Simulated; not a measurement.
**P_N (−1) in a 120-atom cell of Be3N2 (P6_3/mmc)**

Wanted: the geometry of P_N at charge −1 in Be3N2 (P6_3/mmc), and the states that it brings. We take a cell of 120 host atoms with 1 N taken out and 1 P put in.

Program: an electronic-structure code. Level of theory: plane-wave PAW DFT, PBEsol; relaxation and single points of a defect supercell at fixed charge in a uniform background. Results are calculated unless marked as measured.

### 1. Starting point

The cell holds 120 atoms: 72 Be, 47 N and 1 P. Cell: a = 9.829 Å, b = 9.829 Å, c = 9.710 Å, α = 90.0°, β = 90.0°, γ = 120.0°. It derives from Be3N2 (space group P6_3/mmc). Nearest the centre at fractional (0.500, 0.500, 0.500): P112 at 0.00 Å, Be42 at 1.81 Å, Be70 at 1.81 Å, Be95 at 1.81 Å, Be94 at 1.81 Å, Be101 at 1.81 Å, Be6 at 1.81 Å, Be103 at 2.43 Å. The cell carries charge −1.

Screening for the image-charge correction: ε∞ = (4.54, 4.54, 5.47), ε0 = (11.71, 11.71, 32.82), from a response run on this crystal (DFPT, PBEsol) at that run's own cell.

The cell's shortest repeat is 9.7 Å.

The run is spin-polarised, with the moment locked to 1 μB.

### 2. Relaxation, PBEsol

Each atom starts 0.05 Å or so off its site in a random direction: a symmetric start keeps its symmetry, and would miss off-centre moves and Jahn–Teller distortions. Forces are taken at one point at (¼, ¼, ¼). The cell holds 1 electron more than the neutral one, with a uniform background that keeps it neutral on the whole. The electron count is odd, so at least one spin is unpaired; this run locks the moment at 1 μB.

qm1_M1.relax/input.yaml

```yaml
crystal:
  lattice:
    - [4.25594168, 2.45716908, 0.0]
    - [-4.25594168, 2.45716908, 0.0]
    - [0.0, 0.0, 9.71005664]
  atoms:
    - { symbol: Be, position: [0.0, 0.66666667, 0.07824696] }
    - { symbol: Be, position: [0.33333333, 0.33333333, 0.07824696] }
    - { symbol: Be, position: [0.66666667, 0.0, 0.07824696] }
    - { symbol: Be, position: [0.0, 0.33333333, 0.57824696] }
    - { symbol: Be, position: [0.33333333, 0.0, 0.57824696] }
    - { symbol: Be, position: [0.66666667, 0.66666667, 0.57824696] }
    - { symbol: Be, position: [0.0, 0.33333333, 0.92175304] }
    - { symbol: Be, position: [0.33333333, 0.0, 0.92175304] }
    - { symbol: Be, position: [0.66666667, 0.66666667, 0.92175304] }
    - { symbol: Be, position: [0.0, 0.66666667, 0.42175304] }
    - { symbol: Be, position: [0.33333333, 0.33333333, 0.42175304] }
    - { symbol: Be, position: [0.66666667, 0.0, 0.42175304] }
    - { symbol: Be, position: [0.0, 0.0, 0.25] }
    - { symbol: Be, position: [0.33333333, 0.66666667, 0.25] }
    - { symbol: Be, position: [0.66666667, 0.33333333, 0.25] }
    - { symbol: Be, position: [0.0, 0.0, 0.75] }
    - { symbol: Be, position: [0.33333333, 0.66666667, 0.75] }
    - { symbol: Be, position: [0.66666667, 0.33333333, 0.75] }
    - { symbol: "N", position: [0.0, 0.0, 0.0] }
    - { symbol: "N", position: [0.33333333, 0.66666667, 0.0] }
    - { symbol: "N", position: [0.66666667, 0.33333333, 0.0] }
    - { symbol: "N", position: [0.0, 0.0, 0.5] }
    - { symbol: "N", position: [0.33333333, 0.66666667, 0.5] }
    - { symbol: "N", position: [0.66666667, 0.33333333, 0.5] }
    - { symbol: "N", position: [0.0, 0.66666667, 0.25] }
    - { symbol: "N", position: [0.33333333, 0.33333333, 0.25] }
    - { symbol: "N", position: [0.66666667, 0.0, 0.25] }
    - { symbol: "N", position: [0.0, 0.33333333, 0.75] }
    - { symbol: "N", position: [0.33333333, 0.0, 0.75] }
    - { symbol: "N", position: [0.66666667, 0.66666667, 0.75] }
  supercell: [2, 2, 1]
  defects: [{ substitution: { at: 111, symbol: P } }]
total_charge: -1
basis:
  ecutwfc: 420
  xc_grid: 2
hamiltonian:
  xc: pbesol
kpoints:
  mp_grid: { grid: [1, 1, 1], shift: [0.25, 0.25, 0.25] }
magnetization:
  spin_polarized: true
  initial_magnetization: 1
  spin_locking: { lock_magnetization: hard }
scf:
  occupations: { method: fixed }
  max_iter: 100
output:
  forces: true
  charged_corrections:
    epsilon: [4.54, 4.54, 5.47]
    static_epsilon: [11.71, 11.71, 32.82]
relax:
  f_tol: 0.02
  max_steps: 80
  random_displacement: { amplitude: 0.05, seed: 2619 }
checkpoint:
  write: "../qm1_M1.relax.run"
  compress: false
  write_wavefunctions: true
  write_every: 100000
```

The run is started by

```
$ dft run input.yaml --threads 4 --pin off --max-ram 7536MiB --backend cpu --events-out ev --progress --plain --runs-dir out
```

Numbers of over 12 decimals in the logs are rounded to 6 here.

What it wrote:

```text
[... repeated set-up lines and file paths are left out, and long positions are rounded to six places ...]
Engine: dft, aarch64-unknown-linux-gnu
Pseudopotentials: kind: paw
Pseudopotential: Be, paw, valence charge 2, recommended cutoff 420 eV (normal), Be.paw
Pseudopotential: N, paw, valence charge 5, recommended cutoff 420 eV (normal), N.paw
Pseudopotential: P, paw, valence charge 5, recommended cutoff 420 eV (normal), P.paw
Functional definition: PBEsol
  exchange = pbesol_x
  correlation = pbesol_c
Crystal: 120 atoms, lattice volume = 812.349 Å³
Basis set: ecut = 420 eV, 15933 PW (Γ), exchange–correlation on 144×144×144 points (8 copies of the dense FFT grid, shifted against one another)
Bands: 313, of which v1, the nominal top of the filled ones, is band 193 counted from 1 (192 counted from 0)
Symmetry: 1 space group operations
k-points: 1
Non-local potential: Be, projectors of the file, l = 0: 2, l = 1: 2, l = 2: 1
Non-local potential: N, projectors of the file, l = 0: 2, l = 1: 2, l = 2: 1
Non-local potential: P, projectors of the file, l = 0: 2, l = 1: 2, l = 2: 2
PAW form: soft (Blöchl's): semilocal exchange-correlation on the pseudo side does not see the compensation charge
PAW frozen core: Be, regenerated for the run's functional, and the local potential with it (the file was generated under x = pbe(κ = 0.804, μ = 0.219515), c = pbe(β = 0.066725))
PAW frozen core: N, regenerated for the run's functional, and the local potential with it (the file was generated under x = pbe(κ = 0.804, μ = 0.219515), c = pbe(β = 0.066725))
PAW frozen core: P, regenerated for the run's functional, and the local potential with it (the file was generated under x = pbe(κ = 0.804, μ = 0.219515), c = pbe(β = 0.066725))
PAW one-centre angular grid: Be, 110 points (default); XC on 64 Gauss nodes
PAW one-centre angular grid: N, 110 points (default); XC on 64 Gauss nodes
PAW one-centre angular grid: P, 110 points (default); XC on 64 Gauss nodes
Initial density: superposition of atomic densities (chi_scale 0.1, normalization cell, long waves kept (reshape's long-wave potential 0.35 eV rms))
Starting moments: Σ|m| = 1 μB on 120 of 120 sites
Initial wavefunctions: pseudopotential atomic-orbital guess
Functional: x = pbesol(κ = 0.804, μ = 0.123457), c = pbesol(β = 0.046)
SCF iter   1: F=—  HF=-25185.611435 eV  |F-HF|=—  |Δ(HF+E_count)|=         —  Δρ=5.73e-2 (↑5.73e-2 ↓5.73e-2)  dr2=1.29e2  dr2_m=5.91e-2  M=1.000 μB ∫|m|=1.001 μB  β_m=0.30  ethr=3.10e-3  ⟨swp⟩=7.0  Hψ=2326  notcnv=0  defer=232
preconditioner: auto → Resta (q_TF=auto, 2.409 Å⁻¹)  ε∞=3.5  [insulator: Δε(μ)=0.165 eV  Ē_g=16.282 eV  n_scr=198 (ndim 8)  ℏωp=25.6 eV  f_vac=0.000  ε∞_Penn≈3.5]
spin=Collinear: Resta preconditioning applied to the charge; magnetization (m = ρ↑ − ρ↓) channel mixes plain (no charge-response kernel on spin).
SCF iter   2: F=—  HF=-25156.152267 eV  |F-HF|=—  |Δ(HF+E_count)|=    2.95e1  Δρ=3.07e-2 (↑3.05e-2 ↓3.07e-2)  dr2=3.76e1  dr2_m=1.88e-2  M=1.000 μB ∫|m|=1.005 μB  β_m=0.46  ethr=3.10e-3  ⟨swp⟩=3.5  Hψ=1055  notcnv=0  defer=235
SCF iter   3: F=—  HF=-25146.210074 eV  |F-HF|=—  |Δ(HF+E_count)|=    9.94e0  Δρ=1.17e-2 (↑1.16e-2 ↓1.17e-2)  dr2=2.80e0  dr2_m=3.02e-3  M=1.000 μB ∫|m|=1.027 μB  β_m=0.68  ethr=3.10e-3  ⟨swp⟩=3.0  Hψ=1454  notcnv=0  defer=236
SCF iter   4: F=—  HF=-25145.789063 eV  |F-HF|=—  |Δ(HF+E_count)|=   4.21e-1  Δρ=2.01e-3 (↑2.01e-3 ↓1.85e-3)  dr2=1.87e-1  dr2_m=6.90e-4  M=1.000 μB ∫|m|=1.060 μB  β_m=0.67  ethr=7.26e-4  ⟨swp⟩=4.0  Hψ=694  notcnv=0  defer=237
SCF iter   5: F=—  HF=-25145.770585 eV  |F-HF|=—  |Δ(HF+E_count)|=   1.85e-2  Δρ=6.04e-4 (↑5.96e-4 ↓6.04e-4)  dr2=9.44e-3  dr2_m=2.63e-5  M=1.000 μB ∫|m|=1.068 μB  β_m=0.75  ethr=4.85e-5  ⟨swp⟩=4.0  Hψ=576  notcnv=0  defer=237
SCF iter   6: F=—  HF=-25145.772948 eV  |F-HF|=—  |Δ(HF+E_count)|=   2.36e-3  Δρ=2.78e-4 (↑2.74e-4 ↓2.78e-4)  dr2=1.94e-3  dr2_m=2.22e-6  M=1.000 μB ∫|m|=1.072 μB  β_m=0.73  ethr=2.45e-6  ⟨swp⟩=2.0  Hψ=909  notcnv=0  defer=237
SCF iter   7: F=—  HF=-25145.773021 eV  |F-HF|=—  |Δ(HF+E_count)|=   7.22e-5  Δρ=6.12e-5 (↑6.12e-5 ↓5.67e-5)  dr2=1.22e-4  dr2_m=3.54e-7  M=1.000 μB ∫|m|=1.074 μB  β_m=0.77  ethr=5.04e-7  ⟨swp⟩=2.0  Hψ=775  notcnv=0  defer=237
SCF iter   8: F=—  HF=-25145.773019 eV  |F-HF|=—  |Δ(HF+E_count)|=   1.14e-6  Δρ=2.01e-5 (↑2.01e-5 ↓2.01e-5)  dr2=1.23e-5  dr2_m=2.14e-8  M=1.000 μB ∫|m|=1.074 μB  β_m=0.72  ethr=3.17e-8  ⟨swp⟩=2.5  Hψ=760  notcnv=0  defer=237
SCF iter   9: F=-25145.773018 eV  HF=-25145.773018 eV  |F-HF|=2.44e-7  |Δ(HF+E_count)|=   1.15e-6  Δρ=6.56e-6 (↑6.56e-6 ↓6.43e-6)  dr2=9.82e-7  dr2_m=4.55e-9  M=1.000 μB ∫|m|=1.074 μB  ethr=2.60e-9  ⟨swp⟩=3.5  Hψ=1369  notcnv=0
SCF 1 converged in 9 iterations: F = -25145.773018 eV  dr2 = 9.82e-7
  greatest PAW one-centre occupation: 0.827 electrons in one spin orbital (limit 2), on the P atom at site 111 (counted from 0), in its partial waves of l = 0
relax step   1: F+E_penalty+E_count = -25145.77301806 eV  Δ(F+E_penalty+E_count) = +0.000e0 eV  max|allowed force component| = 4.418e0 eV/Å  Δτ_max = 0.0000 Å  (9 SCF iters, dr2 threshold 1.00e-5 eV, accepted)
[... the SCF cycles and remarks between the steps are left out from here to the last step ...]
relax step   2: F+E_penalty+E_count = -25149.43078606 eV  Δ(F+E_penalty+E_count) = -3.658e0 eV  max|allowed force component| = 2.622e0 eV/Å  Δτ_max = 0.0941 Å  (5 SCF iters, dr2 threshold 1.00e-4 eV, accepted)
relax step   3: F+E_penalty+E_count = -25151.61640951 eV  Δ(F+E_penalty+E_count) = -2.186e0 eV  max|allowed force component| = 2.567e-1 eV/Å  Δτ_max = 0.1870 Å  (6 SCF iters, dr2 threshold 1.00e-4 eV, accepted)
relax step   4: F+E_penalty+E_count = -25151.65797541 eV  Δ(F+E_penalty+E_count) = -4.157e-2 eV  max|allowed force component| = 9.276e-2 eV/Å  Δτ_max = 0.0441 Å  (6 SCF iters, dr2 threshold 4.12e-6 eV, accepted)
relax step   5: F+E_penalty+E_count = -25151.66321707 eV  Δ(F+E_penalty+E_count) = -5.242e-3 eV  max|allowed force component| = 5.884e-2 eV/Å  Δτ_max = 0.0293 Å  (6 SCF iters, dr2 threshold 5.38e-7 eV, accepted)
relax step   6: F+E_penalty+E_count = -25151.66840084 eV  Δ(F+E_penalty+E_count) = -5.184e-3 eV  max|allowed force component| = 5.739e-2 eV/Å  Δτ_max = 0.0222 Å  (6 SCF iters, dr2 threshold 4.52e-7 eV, accepted)
relax step   7: F+E_penalty+E_count = -25151.67187426 eV  Δ(F+E_penalty+E_count) = -3.473e-3 eV  max|allowed force component| = 5.847e-3 eV/Å  Δτ_max = 0.0086 Å  (5 SCF iters, dr2 threshold 1.33e-6 eV, accepted)
iter 1 solved again at ethr=1.20e-10 eV; its pass at ethr=3.10e-3 eV (dr2=4.64e-7 eV) is discarded
SCF iter   1: F=—  HF=-25151.671875 eV  |F-HF|=—  |Δ(HF+E_count)|=         —  Δρ=4.11e-6 (↑4.11e-6 ↓4.01e-6)  dr2=4.64e-7  dr2_m=4.41e-10  M=1.000 μB ∫|m|=1.069 μB  β_m=0.30  ethr=1.20e-10  ⟨swp⟩=1.0  Hψ=1414  notcnv=0  defer=224
SCF iter   2: F=-25151.671874 eV  HF=-25151.671875 eV  |F-HF|=5.33e-8  |Δ(HF+E_count)|=   9.30e-8  Δρ=1.92e-6 (↑1.92e-6 ↓1.90e-6)  dr2=9.23e-8  dr2_m=2.08e-10  M=1.000 μB ∫|m|=1.069 μB  ethr=2.60e-11  ⟨swp⟩=2.0  Hψ=1591  notcnv=0
SCF 8 converged in 2 iterations: F = -25151.671874 eV  dr2 = 9.23e-8
relax step   8: F+E_penalty+E_count = -25151.67187447 eV  Δ(F+E_penalty+E_count) = -2.101e-7 eV  max|allowed force component| = 5.843e-3 eV/Å  Δτ_max = 0.0000 Å  (2 SCF iters, accepted)
NSCF: frozen V_eff on 1 k-points
the band table was solved once a step of the walk had ended and its energy, with any forces and stress, was formed, with the checks that follow a solve (3324 applications of the Hamiltonian). They found nothing against the state; [...]
SCF converged after 2 iterations
Magnetization: 1.0000 μB (193.0000 up, 192.0000 down)
Absolute magnetization: 1.0710 μB (∫|ρ↑−ρ↓|, with the PAW one-centre terms)
Spin contamination: 0.0003 ħ² per cell (⟨S²⟩ above its minimum at these occupations)
Per-site moments (μB) at R_I (Å): [(0.00164312, 0.685468), (0.00205421, 0.685723), (0.0016502, 0.685429), [... 117 left out ...]
Free energy (F): -25151.671874 eV
Harris-Foulkes:  -25151.671875 eV  (|F-HF|=5.33e-8)
Internal energy: -25151.671874 eV  (E = F + TS)
E sigma→0 (E₀):  -25151.671874 eV
Fermi energy:    12.209762 (↑ 12.209762, ↓ 8.083638) eV
--- Per-component energies (eV) ---
  E_band       = 732.221927
  E_kinetic    = 7959.598719
  E_local      = -9581.249029  (includes V_loc(G=0)·N_el)
  E_nonlocal   = 2518.818146
  E_hartree    = 3057.358479
  E_xc         = -4358.672697
  E_vxc        = -5246.105044  (∫ρ·V_xc dr)
  E_paw        = -10455.932332  (= ΣΔE_a)
  E_vpaw       = -1033.564108  (= ΣTr[D̂ρ^β])
  E_aug_tail   = 0.004554  (compensation charges beyond the density's cutoff)
  E_ewald      = -14293.650710
  E_core_change = 2.052996  (= ΣΔE_core)
  E_smearing   = -0.000000  (= −TS)
  E_closure    = 0.000000  (closes the sum)
  E_deformation_potential = -18.851263  (in the stress; not in F)
  Σ components = -25151.671874   (vs F -25151.671874, Δ=0.00e0)
--- Forces (eV/Å), atoms counted from 1 ---
  atom   1  Be     0.00007848    -0.00070018    -0.00053492
  atom   2  Be    -0.00088022     0.00049141     0.00033780
  [... 3 atoms left out ...]
  atom   6  Be     0.00077551    -0.00212186    -0.00146085
  [... 35 atoms left out ...]
  atom  42  Be    -0.00087929    -0.00229977    -0.00091856
  [... 27 atoms left out ...]
  atom  70  Be     0.00092423    -0.00159909     0.00001397
  [... 12 atoms left out ...]
  atom  83  N      0.00131701     0.00053896     0.00014693
  [... 10 atoms left out ...]
  atom  94  Be    -0.00146581     0.00115442     0.00125121
  atom  95  Be    -0.00044814     0.00160038    -0.00042910
  [... 5 atoms left out ...]
  atom 101  Be    -0.00095580     0.00208538     0.00295093
  [... 1 atom left out ...]
  atom 103  Be    -0.00079719    -0.00294205    -0.00584280
  [... 2 atoms left out ...]
  atom 106  Be    -0.00144738     0.00194643     0.00456029
  [... 5 atoms left out ...]
  atom 112  P      0.00035227     0.00002372     0.00020580
  [... 8 atoms left out ...]
  max |Σ_I F_I| component: 2.59e-5 eV/Å
--- Charged-cell corrections in eV (Makov–Payne, q = -1.000 e, ε = [11.710, 11.710, 32.820]) ---
  F (periodic)     = -25151.671874  (uncorrected; the corrections below are reported, never added to it)
  E_corr1          = +0.124288  (monopole, q²α_M/2ε̄L, of the cell on which ε is isotropic)
  F Makov-Payne    = -25151.547587  (F + E_corr1; no measured alignment; for a localised charge, not one spread in a band: unchecked)
  no potential alignment in this run, which stands beside a crystal: run the host's input off dft write-host-input, and read the two finished runs by dft place-levels (neither reads a slab, a wire or a sheet, whose cell leaves a vacuum)
--- Band table (eV) ---
  k-point 0 ↑: bands = ["-8.1328", "-7.8793", "-7.8135", "-7.7552", [... 305 left out ...] "19.6427", "19.6819", "19.7250", "19.7431"]
  k-point 0 ↓: bands = ["-8.1186", "-7.8656", "-7.8000", "-7.7416", [... 305 left out ...] "19.6745", "19.7084", "19.7484", "19.7689"]
--- Relaxed structure (8 steps of the walk, 8 accepted, 0 SCFs on fresh bases) ---
  F+E_penalty+E_count = -25151.67187447 eV   max|allowed force component| = 5.843e-3 eV/Å
  atoms:
    - { symbol: Be, position: [-7.770356406777701e-5, 0.333831, 0.078185] }
    - { symbol: Be, position: [0.166961, 0.167143, 0.077018] }
    [... 3 atoms left out ...]
    - { symbol: Be, position: [0.308232, 0.308522, 0.583405] }
    [... 35 atoms left out ...]
    - { symbol: Be, position: [0.309729, 0.501176, 0.417058] }
    [... 27 atoms left out ...]
    - { symbol: Be, position: [0.500747, 0.309451, 0.417073] }
    [... 12 atoms left out ...]
    - { symbol: N, position: [0.671084, 0.328857, 0.500278] }
    [... 10 atoms left out ...]
    - { symbol: Be, position: [0.499155, 0.690406, 0.583568] }
    - { symbol: Be, position: [0.690341, 0.498907, 0.583539] }
    [... 5 atoms left out ...]
    - { symbol: Be, position: [0.691688, 0.691603, 0.417203] }
    [... 1 atom left out ...]
    - { symbol: Be, position: [0.501671, 0.501660, 0.270295] }
    [... 2 atoms left out ...]
    - { symbol: Be, position: [0.498351, 0.498328, 0.730383] }
    [... 5 atoms left out ...]
    - { symbol: P, position: [0.500008, 0.499983, 0.500303] }
    [... 8 atoms left out ...]
```

Elapsed: 3.2 min, on 4 threads of Arm Neoverse V1, shared host; peak memory 3 GiB; 13 min of CPU time.

The steps of the relaxation:

```
step  energy less that of the first step (eV)  largest force component (eV/Å)
   1                                   0.0000                          4.4175
   2                                  -3.6578                          2.6218
   3                                  -5.8434                          0.2567
   4                                  -5.8850                          0.0928
   5                                  -5.8902                          0.0588
   6                                  -5.8954                          0.0574
   7                                  -5.8989                          0.0058
   8                                  -5.8989                          0.0058
```

The atoms that moved most (Å, from the sites as typed, ahead of the random displacement, the mean shift of all atoms taken out):

```
 atom      dx      dy      dz  length
Be101   0.001   0.246  -0.047   0.250
  Be6  -0.002  -0.245   0.047   0.250
 Be70   0.210  -0.114  -0.049   0.243
 Be95   0.211   0.111   0.048   0.243
 Be42  -0.211  -0.110  -0.049   0.243
 Be94  -0.209   0.113   0.049   0.243
Be103   0.000   0.016   0.194   0.195
Be106   0.000  -0.016  -0.194   0.194
```

The largest force component ends at 0.0058 eV/Å, within the tolerance of 0.02 eV/Å. The energy fell by 5.90 eV, counted from the randomly displaced start.

Neighbours of P112 at the end:

| atom | distance (Å) |
| --- | --- |
| Be94 | 2.043 |
| Be95 | 2.043 |
| Be42 | 2.043 |
| Be70 | 2.043 |
| Be6 | 2.049 |
| Be101 | 2.049 |
| Be103 | 2.233 |
| Be106 | 2.234 |

(Part 1 of 2 ends here.)

[Logs are printed without paths, hosts, clocks, repeated set-up lines and the standing remarks that a program may print on its own settings, such as how far it seeks lower states.]

[Hosts, paths, dates, database ids (printed as entryN), source tags and the programs' standing remarks are cut or masked in the printed files.]

[A defect's name tells the site on which it was built; relaxed atoms can leave that site.]

[For some hosts the program warned that the k-mesh of the response run may be too coarse for force constants and the static dielectric constant; such warnings are not shown here.]
